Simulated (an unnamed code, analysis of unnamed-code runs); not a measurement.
# LaNbO4 (C2/c): Cu_La, q = −2, part 2 of 2

How does the lattice of LaNbO4 (C2/c) respond to Cu_La at charge −2, and which states lie at the filling edge? The model is a cell of 96 host atoms with 1 La taken out and 1 Cu put in.

unnamed code; plane-wave PAW DFT, LDA+U (3 eV); relaxation and single points of a defect supercell at fixed charge in a uniform background.

So far: The structure; Geometry, LDA+U (3 eV).

### 2. Geometry, LDA+U (3 eV) (continued)

Level of this step: plane-wave PAW DFT, LDA+U; relaxation of all atoms of a defect supercell at fixed charge in a uniform background (unnamed code).

Relaxation path:

```csv
step,energy less that of the first step (eV),largest force component (eV/Å)
1,0.0000,2.9613
2,-1.9899,1.1375
3,-2.6045,0.5138
4,-2.8313,0.2809
5,-2.9034,0.2339
6,-2.9761,0.2590
7,-3.0073,0.2528
8,-3.0135,0.2464
9,-3.0237,0.0706
10,-3.0255,0.0156
11,-3.0256,0.0067
```

The atoms that moved most (Å, from the sites as typed, ahead of the random displacement, the mean shift of all atoms taken out):

```csv
atom,dx,dy,dz,length
Cu51,0.000,-0.780,0.000,0.780
O27,-0.143,0.103,-0.026,0.178
O79,0.143,0.101,0.024,0.177
O87,0.139,0.035,0.036,0.147
O81,-0.139,0.032,-0.036,0.147
Nb58,-0.132,-0.003,0.005,0.132
Nb11,0.130,-0.003,-0.005,0.130
O22,-0.079,0.073,-0.048,0.118
```

The largest force component ends at 0.0067 eV/Å, within the tolerance of 0.01 eV/Å. The energy fell by 3.03 eV, counted from the randomly displaced start.

Neighbours of Cu51 at the end:

```csv
atom,distance (Å)
O45,2.039
O91,2.039
O81,2.107
O87,2.107
O67,2.980
O22,2.983
La5,3.294
La53,3.294
O79,3.310
O27,3.311
```

### 3. Levels and charges at this geometry

This run also reports how far each state near the gap is spread.

Input file qm2.point/input.yaml:

```yaml
crystal:
  checkpoint: "../qm2.relax_smeared.run"
  host: checkpoint
total_charge: -2
basis:
  ecutwfc: 420
  xc_grid: 2
hamiltonian:
  xc: lda
  hubbard: { sites: [{ species: Cu, l: d, u_eff: 3.0 }] }
kpoints:
  mp_grid: { grid: [1, 1, 1] }
scf:
  occupations: { method: fermi_dirac, width: 0.01 }
  max_iter: 80
output:
  forces: true
  eigenvalues: true
  charged_corrections:
    epsilon: [[5.2, 0.0, -0.27], [0.0, 4.83, 0.0], [-0.27, 0.0, 5.0]]
    static_epsilon: [[26.35, 0.0, -8.57], [0.0, 15.08, 0.0], [-8.57, 0.0, 22.95]]
    defect_position: [0.559274, 0.595363, 0.309274]
  eigenstates: { localisation: true }
  populations: true
  band_densities: [{ bands: [v1, v1] }, { bands: [c1, c1] }]
  write_density: true
  write_potential: true
  volumetric_format: npy
checkpoint:
  write: "../qm2.point.run"
  compress: false
  write_wavefunctions: false
  write_every: 100000
```

On the command line:

```console
> dft run input.yaml --threads 4 --pin off --max-ram 15073MiB --backend cpu --events-out ev --progress --plain --runs-dir out
```

Numbers of over 12 decimals in the logs are rounded to 6 here.

Log:

```text
[...]
crystal.checkpoint: the structure is that of <dir>, a `relax` run, at its step 11: its result, under lda at a charge of -2 e; 96 atoms read, 0 with a starting moment; no density is read with it (checkpoint.read); crystal.structure_sha256 for this input is
[...]
Crystal: 96 atoms, lattice volume = 1265.155 Å³
Basis set: ecut = 420 eV, 24725 PW (Γ), exchange–correlation on 180×150×180 points (8 copies of the dense FFT grid, shifted against one another)
Bands: 485, of which v1, the nominal top of the filled ones, is band 389 counted from 1 (388 counted from 0)
Symmetry: 1 space group operations
[...]
k-points: 1
[...]
SCF iter   1: F=—  HF=-204470.388336 eV  |F-HF|=—  |Δ(HF+E_count)|=         —  Δρ=7.43e-2  dr2=1.58e2  ethr=3.10e-3  ⟨swp⟩=5.0  Hψ=1607  notcnv=0
[...]
SCF iter  15: F=-204431.750759 eV  HF=-204431.750759 eV  |F-HF|=2.85e-8  |Δ(HF+E_count)|=   6.65e-7  Δρ=2.31e-6  dr2=7.21e-8  ethr=1.29e-11  ⟨swp⟩=23.0  Hψ=6077  notcnv=0
SCF 1 converged in 15 iterations: F = -204431.750759 eV  dr2 = 7.21e-8
[...]
SCF converged after 15 iterations
Free energy (F): -204431.750759 eV
[...]
Internal energy: -204431.750759 eV  (E = F + TS)
E sigma→0 (E₀):  -204431.750759 eV
Fermi energy:    11.820798 eV
[...]
--- Forces (eV/Å), atoms counted from 1 ---
  atom   1  La     0.00346787     0.00019100     0.00098854
  atom   2  La     0.00177133     0.00136800     0.00196218
  [... 8 atoms left out ...]
  atom  11  Nb    -0.00146412     0.00522077     0.00074923
  [... 10 atoms left out ...]
  atom  22  O     -0.00065101    -0.00082327    -0.00151975
  [... 4 atoms left out ...]
  atom  27  O      0.00027973    -0.00230364     0.00233363
  [... 17 atoms left out ...]
  atom  45  O      0.00023798     0.00177050    -0.00254378
  [... 5 atoms left out ...]
  atom  51  Cu    -0.00016272    -0.00102765     0.00144844
  [... 15 atoms left out ...]
  atom  67  O     -0.00060971    -0.00178457     0.00071989
  [... 11 atoms left out ...]
  atom  79  O      0.00129369    -0.00105028     0.00042142
  [... 1 atom left out ...]
  atom  81  O      0.00132123    -0.00029133     0.00079528
  [... 5 atoms left out ...]
  atom  87  O      0.00164413    -0.00267374    -0.00198129
  [... 3 atoms left out ...]
  atom  91  O      0.00162233     0.00222062    -0.00118624
  [... 5 atoms left out ...]
  max |Σ_I F_I| component: 3.32e-6 eV/Å
[...]
F Makov-Payne    = n/a  (the rows are of the electrons' constant alone; dft place-levels tells what screens the charge)
[...]
--- Band table (eV) ---
[...]
Occupation matrices written to <dir>
--- Löwdin populations: 96 sites ---
  site symbol       q [e]
     0     La     10.1555
     1     La     10.1515
  [... 8 atoms left out ...]
    10     Nb     11.5604
  [... 10 atoms left out ...]
    21      O      6.5855
  [... 4 atoms left out ...]
    26      O      6.5654
  [... 17 atoms left out ...]
    44      O      6.5453
  [... 5 atoms left out ...]
    50     Cu     18.2272
  [... 15 atoms left out ...]
    66      O      6.5852
  [... 11 atoms left out ...]
    78      O      6.5665
  [... 1 atom left out ...]
    80      O      6.5643
  [... 5 atoms left out ...]
    86      O      6.5638
  [... 3 atoms left out ...]
    90      O      6.5455
  [... 5 atoms left out ...]
  spilling = 0.003914 (of n_electrons = 778.000000)
--- Band densities, each state counted as filled ---
  window                                       electrons  max residual (eV)  cut levels
  bands: [v1, v1]                               2.000000             1.3e-9           0
  bands: [c1, c1]                               2.000000             1.3e-4           0
```

Elapsed: 45 s, on 4 threads of Arm Neoverse V1, shared host; peak memory 2.2 GiB; 2.9 min of CPU time.

Reading the cycles: dr2 is the Hartree energy of the density residual (eV), the measure of convergence; HF is the Harris–Foulkes estimate of the energy, which meets the free energy F at convergence.

From eigenstates.tsv, first k-point; energies on the run's zero. The participation number counts the atoms that a state is spread over, of 96; bands count from 0.

```csv
spin,band,energy (eV),occupation,participation,largest share on,share
both,383,9.128,2.00,52.8,O92,0.04
both,384,9.758,2.00,1.5,Cu51,0.81
both,385,9.802,2.00,1.5,Cu51,0.81
both,386,9.920,2.00,1.6,Cu51,0.78
both,387,10.302,2.00,1.8,Cu51,0.75
both,388,10.907,2.00,2.0,Cu51,0.69
both,389,12.735,0.00,40.5,Nb60,0.05
both,390,12.890,0.00,22.7,Nb60,0.10
both,391,12.905,0.00,23.5,Nb16,0.12
both,392,13.002,0.00,21.6,Nb57,0.12
both,393,13.072,0.00,16.9,Nb13,0.20
```

Under LDA+U (3 eV) at the zone centre alone, the highest filled state is spread over 2 of 96 atoms, and the lowest empty one, 1.83 eV above it, is spread over 41 of 96 atoms.

Löwdin populations of the atoms near the centre, and their excess over far atoms of the same element, which can also hold differences between inequivalent host sites (the log counts sites from 0):

```csv
atom,distance from the centre (Å),electrons,excess
Cu51,0.78,18.227,-
O87,2.25,6.564,0.012
O81,2.26,6.564,0.013
O67,2.53,6.585,0.033
O22,2.53,6.586,0.034
O45,2.54,6.545,-0.006
O91,2.54,6.545,-0.006
O27,2.71,6.565,0.014
```

Smooth density of the highest filled band in the bc plane at fractional x = 0.559, through the centre, with atoms of La and O and Cu within 0.45 Å of it.

Ten steps, logarithmic in the rise over the least value, from '_' (0.0 Å⁻³) to '@' (1.2 Å⁻³), each cell a mean:
```
______________________________________________________________
______________________________________________________________
______________________________________________________________
______________________________________________________________
______________________________________________________________
______________________________________________________________
______________________________________________________________
______________________________________________________________
______________________________________________________________
______________________________________________________________
______________________________________________________________
______________________________________________________________
______________________________________________________________
______________________________________________________________
______________________________________________________________
__________________________________....________________________
__________________________________..::--______________________
________________________________..**@@@@%%--__________________
______________________________..__++%%%%%%**::________________
____________________________________....__::__________________
____________________________________________..::..____________
______________________________________________________________
______________________________________________________________
______________________________________________________________
```
Columns run along b (11.1 Å), rows up along c (13.3 Å). Atoms in or near the plane, at fractional coordinates: La at (0.10, 0.31), La at (0.10, 0.81), O at (0.13, 0.50), O at (0.13, 0.00), Cu at (0.61, 0.27), La at (0.60, 0.81), O at (0.64, 0.51), O at (0.64, 0.00).

Smooth density of the lowest empty band in the bc plane at fractional x = 0.559, through the centre, with atoms of La and O and Cu within 0.45 Å of it.

Values in units of 1e-2 Å⁻³, 13 rows by 16 columns, each cell a mean:
```
0.2 0.3 0.3 0.1 0.2 0.1 0.2 0.0 0.2 0.2 0.1 0.1 0.1 0.1 0.1 0.0
0.1 0.1 0.1 0.1 0.1 0.1 0.2 0.1 0.2 0.2 0.1 0.1 0.1 0.1 0.2 0.1
0.3 0.1 0.2 0.4 0.2 0.1 0.1 0.2 0.3 0.1 0.2 0.3 0.2 0.1 0.1 0.3
0.0 0.1 0.1 0.1 0.1 0.1 0.2 0.1 0.0 0.2 0.3 0.1 0.1 0.1 0.2 0.2
0.1 0.1 0.1 0.0 0.0 0.0 0.1 0.0 0.0 0.1 0.1 0.1 0.0 0.0 0.1 0.0
0.0 0.0 0.0 0.3 0.2 0.0 0.0 0.0 0.0 0.0 0.0 0.2 0.2 0.0 0.0 0.0
0.1 0.2 0.2 0.5 0.6 0.1 0.0 0.0 0.0 0.3 0.3 0.2 0.4 0.0 0.0 0.0
0.1 0.1 0.0 0.0 0.0 0.1 0.1 0.0 0.0 0.0 0.0 0.0 0.0 0.0 0.1 0.0
0.1 0.1 0.1 0.1 0.0 0.0 0.0 0.0 0.0 0.0 0.0 0.0 0.0 0.0 0.0 0.1
0.1 0.1 0.1 0.1 0.1 0.1 0.1 0.1 0.0 0.3 0.1 0.0 0.0 0.0 0.1 0.1
0.0 0.1 0.2 0.1 0.0 0.1 0.1 0.0 0.0 0.1 0.0 0.0 0.0 0.0 0.2 0.1
0.0 0.1 0.0 0.1 0.1 0.0 0.0 0.0 0.1 0.1 0.0 0.1 0.1 0.0 0.0 0.0
0.1 0.1 0.1 1.1 1.1 0.0 0.0 0.0 0.0 0.0 0.0 0.7 0.6 0.0 0.0 0.0
```
Columns run along b (11.1 Å), rows up along c (13.3 Å). Atoms in or near the plane, at fractional coordinates: La at (0.10, 0.31), La at (0.10, 0.81), O at (0.13, 0.50), O at (0.13, 0.00), Cu at (0.61, 0.27), La at (0.60, 0.81), O at (0.64, 0.51), O at (0.64, 0.00).

Electrostatic potential energy in the bc plane at fractional x = 0.559, through the centre, with atoms of La and O and Cu within 0.45 Å of it. With pseudopotentials it is smooth inside the atoms' cores, unlike the true potential.

Values in eV, 13 rows by 16 columns, each cell a mean:
```
 12   5 -16   1   6   9  12  13  12   5 -17   1   6   9  12  13
-10 -15   0  12  14  14  14   9 -10 -15   0  12  14  14  14   9
-15 -19 -27   2  14  15  15  11 -16 -19 -27   2  14  15  15  11
 10  -2  -6   6  13  14  13  13  10  -2  -7   6  13  13  13  12
 12  14  14   6  -7   9   4   5  12  14  14   8  -7   8   5   5
 10  13  12  10   5  11   6   2   9  12  11  11   6  10   8   4
 13  -4 -22   1   2   9  13  13  14   5 -24  -3   3   9  13  13
  5   4   2  10  11  12  14  16  16  16  12  12  11  12  13  12
-21 -21 -17   8  14  15  16  16  13   7  12  16  16  15  14   9
 -1 -19 -23   1  13  15  15  15   9 -23 -24   8  15  15  15  13
 12  11   9   8   6  11   8   9  12   7  -3   7  10  11   8  10
 10  14  14   8 -10   7   4   1   9  14  14  10  -6   7   3   2
 12   5  -3   5   5  11  12  10  11   5  -3   6   6  11  11   9
```
Columns run along b (11.1 Å; values clipped at the 3rd and 97th percentile), rows up along c (13.3 Å). Atoms in or near the plane, at fractional coordinates: La at (0.10, 0.31), La at (0.10, 0.81), O at (0.13, 0.50), O at (0.13, 0.00), Cu at (0.61, 0.27), La at (0.60, 0.81), O at (0.64, 0.51), O at (0.64, 0.00).

From the caveats of place-levels on the LDA+U (3 eV) run of this state at the zone centre alone, each cut to its opening words:

- charge −2: it parts from the run at its places by a charge that spreads by about 2.4 Å along one vector (1.6 Å or more is wide), by its potential at epsilon [[5.2, 0, [...]
- charge −2: its only k-point is the zone centre, where a defect's energies can be off by tenths of an eV or more
- charge −2: its displacements don't fall off away from the defect: farther atoms stand 0.018 Å off the host's places

### 4. Outcome

```
charge                                                                 : −2
total moment                                                           : none, the run has no spin polarisation
energy gained in the first finished relaxation of this state as set up : 3.03 eV, from the randomly displaced start
largest displacement from the ideal sites                              : 0.78 Å
neighbours of Cu51                                                     : O 2.04, O 2.04, O 2.11, O 2.11, O 2.98, O 2.98 Å
move of Cu51 off its site                                              : 0.78 Å
highest filled state at the first k-point                              : spread over 2 of 96 atoms
lowest empty state at the first k-point                                : 1.83 eV above it, spread over 41 of 96 atoms
```

In words: At charge −2 the cell relaxes by 3.03 eV from its start (a figure that depends in part on that start) in its first finished relaxation; after the last one (LDA+U (3 eV)) atoms stand up to 0.78 Å from the ideal sites; at the first k-point the highest filled state is spread over 2 of 96 atoms and the lowest empty one lies 1.83 eV above it. place-levels (LDA+U) holds charge −2 at 0 μB. The energy fell by 3.026 eV from the randomly displaced start; against the sites as typed, Cu51 ends farthest off, by 0.78 Å, once the mean shift is taken out. Cu51 ends 0.78 Å from where it was put, so the defect's name tells the start alone. Against a neutral run at the same places, place-levels reads the difference in charge as wide (2.43 Å where it is widest against the cell, wide from 1.60 Å); the carrier so read can be that of either run. What this leaves open: sampling at the zone centre alone can move energies of charged and open-shell states by tenths of an eV or more in cells of this size; the impurity's levels and spin depend on the U chosen (Cu d 3.0 eV); spin–orbit coupling, which can matter with heavy atoms, is left out.

[Logs are printed without paths, hosts, clocks, repeated set-up lines and the standing remarks that a program may print on its own settings, such as how far it seeks lower states.]

[Hosts, paths, dates, database ids (printed as entryN), source tags and the programs' standing remarks are cut or masked in the printed files.]

[A defect's name tells the site on which it was built; relaxed atoms can leave that site.]

[For some hosts the program warned that the k-mesh of the response run may be too coarse for force constants and the static dielectric constant; such warnings are not shown here.]
